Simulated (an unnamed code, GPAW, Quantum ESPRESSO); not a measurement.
# SrBi2O6: valence-band photoemission, part 4 of 9

Aim: the valence spectrum of SrBi2O6 from He I to hard X-rays, and which orbitals make each feature.

unnamed code, Quantum ESPRESSO 7.5 and GPAW 26.7.0; DFT, PBE, plane-wave PAW, default files, scalar-relativistic (the session's first sound run).

So far. Step 3 (With spin–orbit coupling): At this level the gap is 1.55 eV on the path. Step 4 (With PBEsol): At this level the gap is 1.46 eV on the path.

## (5) The same cell in Quantum ESPRESSO

This step: DFT, PBE, plane waves, ultrasoft GBRV pseudopotentials, scalar-relativistic (Quantum ESPRESSO 7.5).

The main run's cell is run in Quantum ESPRESSO, with other potentials, to see which digits hang on the program.

Contents of scf.in:

```
&control
  calculation = 'scf'
  prefix = 'pes'
  outdir = './tmp'
  pseudo_dir = './pp'
  tprnfor = .true.
  tstress = .true.
/
&system
  ibrav = 0
  nat = 9
  ntyp = 3
  ecutwfc = 40.0
  ecutrho = 200.0
  occupations = 'smearing'
  nbnd = 60
  smearing = 'fd'
  degauss = 0.00147
/
&electrons
  conv_thr = 5.4e-08
  mixing_beta = 0.5
  electron_maxstep = 120
/
ATOMIC_SPECIES
Bi 208.9804 bi_pbe_v1.uspp.F.UPF
Sr 87.6200 sr_pbe_v1.uspp.F.UPF
O 15.9990 o_pbe_v1.2.uspp.F.UPF
CELL_PARAMETERS angstrom
 5.540600000 0.000000000 0.000000000
 -2.770300000 4.798300352 0.000000000
 0.000000000 0.000000000 5.340000000
ATOMIC_POSITIONS crystal
Bi 0.666666667 0.333333333 0.500000000
Bi 0.333333333 0.666666667 0.500000000
Sr 0.000000000 0.000000000 0.000000000
O 0.627800000 0.627800000 0.723600000
O 0.372200000 0.000000000 0.723600000
O 0.000000000 0.372200000 0.723600000
O 0.372200000 0.372200000 0.276400000
O 0.000000000 0.627800000 0.276400000
O 0.627800000 0.000000000 0.276400000
K_POINTS automatic
6 6 4 0 0 0
```

Run with:

```sh
$ OMP_NUM_THREADS=1 mpirun -n 4 pw.x -nk 4 -in scf.in > scf.out
```

Log:

```text
Program PWSCF v.7.5 starts

     This program is part of the open-source Quantum ESPRESSO suite
     for quantum simulation of materials; please cite
         "P. Giannozzi et al., J. Phys.:Condens. Matter 21 395502 (2009);
         "P. Giannozzi et al., J. Phys.:Condens. Matter 29 465901 (2017);
         "P. Giannozzi et al., J. Chem. Phys. 152 154105 (2020);
          URL
     in publications or presentations arising from this work. More details at

     Parallel version (MPI & OpenMP), running on       4 processor cores
     Number of MPI processes:                 4
     Threads/MPI process:                     1

     MPI processes distributed on     1 nodes
     173422 MiB available memory on the printing compute node when the environment starts

     Current dimensions of program PWSCF are:
     Max number of different atomic species (ntypx) = 10
     Max number of k-points (npk) =  40000
     Max angular momentum in pseudopotentials (lmaxx) =  4
     Message from routine setup:
     using ibrav=0 with symmetry is DISCOURAGED, use correct ibrav instead

     K-points division:     npool     =       4
     Subspace diagonalization in iterative solution of the eigenvalue problem:
     a serial algorithm will be used

     G-vector sticks info
     --------------------
     sticks:   dense  smooth     PW     G-vecs:    dense   smooth      PW
     Sum        1507    1213    361                45795    32705    5193

     Using Slab Decomposition

     bravais-lattice index     =            0
     lattice parameter (alat)  =      10.4702  a.u.
     unit-cell volume          =     958.0366 (a.u.)^3
     number of atoms/cell      =            9
     number of atomic types    =            3
     number of electrons       =        76.00
     number of Kohn-Sham states=           60
     kinetic-energy cutoff     =      40.0000  Ry
     charge density cutoff     =     200.0000  Ry
     scf convergence threshold =      5.4E-08
     mixing beta               =       0.5000
     number of iterations used =            8  plain     mixing
     Exchange-correlation= SLA  PW   PBE  PBE
                           (   1   4   3   4   0   0   0)

     celldm(1)=  10.470217  celldm(2)=   0.000000  celldm(3)=   0.000000
     celldm(4)=   0.000000  celldm(5)=   0.000000  celldm(6)=   0.000000

     crystal axes: (cart. coord. in units of alat)
               a(1) = (   1.000000   0.000000   0.000000 )
               a(2) = (  -0.500000   0.866025   0.000000 )
               a(3) = (   0.000000   0.000000   0.963795 )

     reciprocal axes: (cart. coord. in units 2 pi/alat)
               b(1) = (  1.000000  0.577350 -0.000000 )
               b(2) = (  0.000000  1.154701  0.000000 )
               b(3) = (  0.000000 -0.000000  1.037566 )

     PseudoPot. # 1 for Bi read from file:
     ./pp/bi_pbe_v1.uspp.F.UPF
     Pseudo is Ultrasoft + core correction, Zval = 15.0
     Generated by new atomic code, or converted to UPF format
     Using radial grid of  899 points,  6 beta functions with:
                l(1) =   0
                l(2) =   0
                l(3) =   1
                l(4) =   1
                l(5) =   2
                l(6) =   2
     Q(r) pseudized with  6 coefficients,  rinner =    1.000   1.000   1.000
                                                       1.000   1.000

     PseudoPot. # 2 for Sr read from file:
     ./pp/sr_pbe_v1.uspp.F.UPF
     Pseudo is Ultrasoft + core correction, Zval = 10.0
     Generated by new atomic code, or converted to UPF format
     Using radial grid of  883 points,  6 beta functions with:
                l(1) =   0
                l(2) =   0
                l(3) =   1
                l(4) =   1
                l(5) =   2
                l(6) =   2
     Q(r) pseudized with  6 coefficients,  rinner =    1.400   1.400   1.400
                                                       1.400   1.400

     PseudoPot. # 3 for O  read from file:
     ./pp/o_pbe_v1.2.uspp.F.UPF
     Pseudo is Ultrasoft + core correction, Zval =  6.0
     Generated by new atomic code, or converted to UPF format
     Using radial grid of  737 points,  5 beta functions with:
                l(1) =   0
                l(2) =   0
                l(3) =   1
                l(4) =   1
                l(5) =   2
     Q(r) pseudized with  8 coefficients,  rinner =    0.900   0.900   0.900
                                                       0.900   0.900

     atomic species   valence    mass     pseudopotential
     Bi               15.00   208.98040     Bi( 1.00)
     Sr               10.00    87.62000     Sr( 1.00)
     O                 6.00    15.99900     O ( 1.00)

     12 Sym. Ops., with inversion, found

   Cartesian axes

     site n.     atom                  positions (alat units)
         1        Bi     tau(   1) = (   0.5000000   0.2886751   0.4818973  )
         2        Bi     tau(   2) = (  -0.0000000   0.5773503   0.4818973  )
         3        Sr     tau(   3) = (   0.0000000   0.0000000   0.0000000  )
         4        O      tau(   4) = (   0.3139000   0.5436907   0.6974017  )
         5        O      tau(   5) = (   0.3722000   0.0000000   0.6974017  )
         6        O      tau(   6) = (  -0.1861000   0.3223347   0.6974017  )
         7        O      tau(   7) = (   0.1861000   0.3223347   0.2663928  )
         8        O      tau(   8) = (  -0.3139000   0.5436907   0.2663928  )
         9        O      tau(   9) = (   0.6278000   0.0000000   0.2663928  )

     number of k points=    24  Fermi-Dirac smearing, width (Ry)=  0.0015
                       cart. coord. in units 2pi/alat
        k(    1) = (   0.0000000   0.0000000   0.0000000), wk =   0.0138889
        k(    2) = (   0.0000000   0.0000000   0.2593914), wk =   0.0277778
        k(    3) = (   0.0000000   0.0000000  -0.5187828), wk =   0.0138889
        k(    4) = (   0.0000000   0.1924501   0.0000000), wk =   0.0833333
        k(    5) = (   0.0000000   0.1924501   0.2593914), wk =   0.1666667
        k(    6) = (   0.0000000   0.1924501  -0.5187828), wk =   0.0833333
        k(    7) = (   0.0000000   0.3849002   0.0000000), wk =   0.0833333
        k(    8) = (   0.0000000   0.3849002   0.2593914), wk =   0.1666667
        k(    9) = (   0.0000000   0.3849002  -0.5187828), wk =   0.0833333
        k(   10) = (   0.0000000  -0.5773503   0.0000000), wk =   0.0416667
        k(   11) = (   0.0000000  -0.5773503   0.2593914), wk =   0.0833333
        k(   12) = (   0.0000000  -0.5773503  -0.5187828), wk =   0.0416667
        k(   13) = (   0.1666667   0.2886751   0.0000000), wk =   0.0833333
[...]
negative rho (up, down):  1.608E-01 0.000E+00

     total energy              =    -634.50211092 Ry
     estimated scf accuracy    <       0.00000283 Ry

     iteration #  7     ecut=    40.00 Ry     beta= 0.50
     Davidson diagonalization with overlap
     ethr =  3.73E-09,  avg # of iterations =  3.8

     negative rho (up, down):  1.608E-01 0.000E+00

     total energy              =    -634.50211197 Ry
     estimated scf accuracy    <       0.00000044 Ry

     iteration #  8     ecut=    40.00 Ry     beta= 0.50
     Davidson diagonalization with overlap
     ethr =  5.78E-10,  avg # of iterations =  2.0

     negative rho (up, down):  1.608E-01 0.000E+00

     End of self-consistent calculation

          k = 0.0000 0.0000 0.0000 (  4137 PWs)   bands (ev):

   -25.1676 -15.4450 -15.4450 -15.2435 -15.2435 -14.9611 -14.8809 -14.8809
   -14.8513 -14.8513 -14.7818 -11.8217 -10.0500  -9.6061  -9.6061  -8.8721
    -8.8721  -7.0242  -6.9088  -6.9088  -3.1136  -0.5301   2.4607   2.6015
     2.6015   3.5797   3.5797   5.0068   5.3445   5.4175   5.4175   5.7198
     5.7198   6.0684   6.0684   6.1176   6.1884   6.1884   7.8662   9.8316
    13.0650  14.1792  14.1792  14.2165  15.4833  15.5451  15.5451  15.7417
    15.7417  17.3347  17.8522  17.8522  18.0567  19.2143  19.2143  19.6338
    19.9272  21.4979  21.4979  21.5604

          k = 0.0000 0.0000 0.2594 (  4100 PWs)   bands (ev):

   -25.1674 -15.4453 -15.4453 -15.2435 -15.2435 -14.9612 -14.8809 -14.8809
   -14.8511 -14.8511 -14.7813 -11.8295 -10.0109  -9.6545  -9.6545  -8.7570
    -8.7570  -7.1065  -6.9956  -6.9956  -3.0940  -0.3691   2.3660   2.7286
     2.7286   3.4603   3.4603   5.0362   5.1485   5.4716   5.4716   5.6462
     5.6462   5.8417   6.1120   6.1120   6.2209   6.2209   8.3606   9.9827
    12.7195  14.3360  14.3360  14.6475  15.2047  15.2047  15.5635  15.8673
    15.8673  16.9601  17.6887  17.6887  18.5858  18.8672  19.3217  19.3217
    19.8221  21.3855  21.3855  22.3908

          k = 0.0000 0.0000-0.5188 (  4100 PWs)   bands (ev):

   -25.1673 -15.4457 -15.4457 -15.2437 -15.2437 -14.9610 -14.8812 -14.8812
   -14.8510 -14.8510 -14.7809 -11.8371  -9.9705  -9.6944  -9.6944  -8.6423
[...]
20.0435  21.1413  21.3486  21.3486

          k = 0.0000 0.1925 0.0000 (  4100 PWs)   bands (ev):

[...]
19.7853  21.0066  21.4213  22.3008

          k = 0.0000 0.1925 0.2594 (  4107 PWs)   bands (ev):

[...]
19.7649  21.1391  21.3689  22.1399

          k = 0.0000 0.1925-0.5188 (  4100 PWs)   bands (ev):

[...]
20.2862  20.6628  21.0595  21.5348

          k = 0.0000 0.3849 0.0000 (  4086 PWs)   bands (ev):

[...]
19.8354  20.7642  21.5010  21.9941

          k = 0.0000 0.3849 0.2594 (  4086 PWs)   bands (ev):

[...]
19.6605  20.5554  21.3491  21.7912

          k = 0.0000 0.3849-0.5188 (  4098 PWs)   bands (ev):

[...]
20.0289  20.0534  21.0901  21.8066

          k = 0.0000-0.5774 0.0000 (  4064 PWs)   bands (ev):

[...]
19.8781  20.3339  21.6264  21.8066

          k = 0.0000-0.5774 0.2594 (  4090 PWs)   bands (ev):

[...]
19.7883  20.1924  21.4154  21.6654

          k = 0.0000-0.5774-0.5188 (  4092 PWs)   bands (ev):

[...]
19.8519  20.4376  21.1796  21.1833

          k = 0.1667 0.2887 0.0000 (  4087 PWs)   bands (ev):

[...]
19.7761  20.9399  21.1385  22.5501

          k = 0.1667 0.2887 0.2594 (  4101 PWs)   bands (ev):

[...]
19.5610  20.5336  21.4743  22.0799

          k = 0.1667 0.2887-0.5188 (  4098 PWs)   bands (ev):

[...]
19.8828  20.2748  21.0691  21.7694

          k = 0.1667 0.4811 0.0000 (  4085 PWs)   bands (ev):

[...]
20.1403  20.6756  21.1433  21.9946

          k = 0.1667 0.4811 0.2594 (  4082 PWs)   bands (ev):

[...]
19.3451  20.0476  21.7434  22.0537

          k = 0.1667 0.4811-0.5188 (  4098 PWs)   bands (ev):

[...]
19.5272  20.5137  21.0864  21.8339

          k = 0.3333 0.5774 0.0000 (  4086 PWs)   bands (ev):

[...]
19.9200  20.8969  21.3540  21.3540

          k = 0.3333 0.5774 0.2594 (  4089 PWs)   bands (ev):

[...]
18.9751  19.8457  21.8836  22.2171

          k = 0.3333 0.5774-0.5188 (  4128 PWs)   bands (ev):

[...]
19.1029  20.8563  21.3085  22.0867

          k =-0.1667-0.2887 0.2594 (  4101 PWs)   bands (ev):

[...]
19.7196  21.1608  21.2032  21.4256

          k =-0.1667-0.4811 0.2594 (  4082 PWs)   bands (ev):

[...]
16.6102  17.0744  17.6170  17.6755  17.9003  18.2806  18.6344  19.6605
    20.2639  20.6645  20.9663  21.0996

          k =-0.3333-0.5774 0.2594 (  4089 PWs)   bands (ev):

   -25.1670 -15.6431 -15.3429 -15.3429 -15.0221 -14.9525 -14.9525 -14.9415
   -14.8038 -14.8038 -14.7540 -10.9394 -10.9394 -10.1315  -9.2656  -9.2656
    -8.3200  -7.1346  -7.1346  -7.0532  -1.5550  -1.5550   2.7171   2.7171
     3.0582   3.8489   4.0359   4.0359   4.8147   5.1131   5.4104   5.4104
     5.9029   5.9272   5.9272   6.0147   6.0147   6.4310   9.3479   9.3479
    13.6612  13.6612  13.9681  14.7997  15.2197  15.2197  15.6525  15.6525
    16.8315  17.0142  17.5301  17.5301  18.1586  18.1638  18.1638  20.1174
    20.1174  20.7824  21.0288  21.0288

     the Fermi energy is     6.9615 ev

!    total energy              =    -634.50211209 Ry
     estimated scf accuracy    <          8.1E-09 Ry
     smearing contrib. (-TS)   =      -0.00000000 Ry
     internal energy E=F+TS    =    -634.50211209 Ry

     The total energy is F=E-TS. E is the sum of the following terms:
     one-electron contribution =    -229.05582173 Ry
     hartree contribution      =     161.27200077 Ry
     xc contribution           =    -191.76089969 Ry
     ewald contribution        =    -374.95739145 Ry

     convergence has been achieved in   8 iterations

     negative rho (up, down):  1.608E-01 0.000E+00

     Forces acting on atoms (cartesian axes, Ry/au):

     atom    1 type  1   force =     0.00000000    0.00000000    0.00000000
     atom    2 type  1   force =     0.00000000    0.00000000    0.00000000
     atom    3 type  2   force =    -0.00000000    0.00000000    0.00000000
     atom    4 type  3   force =     0.00256117    0.00443608    0.00344849
     atom    5 type  3   force =    -0.00512234    0.00000000    0.00344849
     atom    6 type  3   force =     0.00256117   -0.00443608    0.00344849
     atom    7 type  3   force =    -0.00256117   -0.00443608   -0.00344849
     atom    8 type  3   force =    -0.00256117    0.00443608   -0.00344849
     atom    9 type  3   force =     0.00512234   -0.00000000   -0.00344849

     Total force =     0.015126     Total SCF correction =     0.000156

     Computing stress (Cartesian axis) and pressure

     negative rho (up, down):  1.608E-01 0.000E+00
          total   stress  (Ry/bohr**3)                   (kbar)     P=       50.54
   0.00039624  -0.00000000   0.00000000           58.29       -0.00        0.00
  -0.00000000   0.00039624   0.00000000           -0.00       58.29        0.00
  -0.00000000   0.00000000   0.00023830           -0.00        0.00       35.05

     XML data file, charge density, pseudopotentials, collected wavefunctions

     Called by init_run:

     Called by electrons:

     Called by c_bands:

     Called by *egterg:

     Called by h_psi:

     General routines

     Parallel routines

=------------------------------------------------------------------------------=
   JOB DONE.
=------------------------------------------------------------------------------=
```

A gap read on the k-mesh alone can miss the band edges.

This step gave:

| Quantity | Value |
| --- | --- |
| free energy | -8632.8410 eV |
| Fermi energy | 6.961 eV |
| pressure | 5.054 GPa |
| gap on the k-mesh | 1.435 eV |

At this level the gap is 1.44 eV on the k-mesh of the self-consistent run, which can miss the band edges.

(Continued in part 5 of 9.)

[Logs are printed without paths, hosts, clocks, repeated set-up lines and the standing remarks that a program may print on its own settings, such as how far it seeks lower states.]

[Hosts, paths, dates, database ids (printed as entryN), source tags and the programs' standing remarks are cut or masked in the printed files.]

[Maps of the electrostatic potential energy from the unnamed code leave out the sawtooth potential of an applied field or a dipole correction, so their vacuum need not be flat; work functions include it.]

[Peak lists hold at most the 14 tallest peaks of each spectrum; further lines can be left out.]
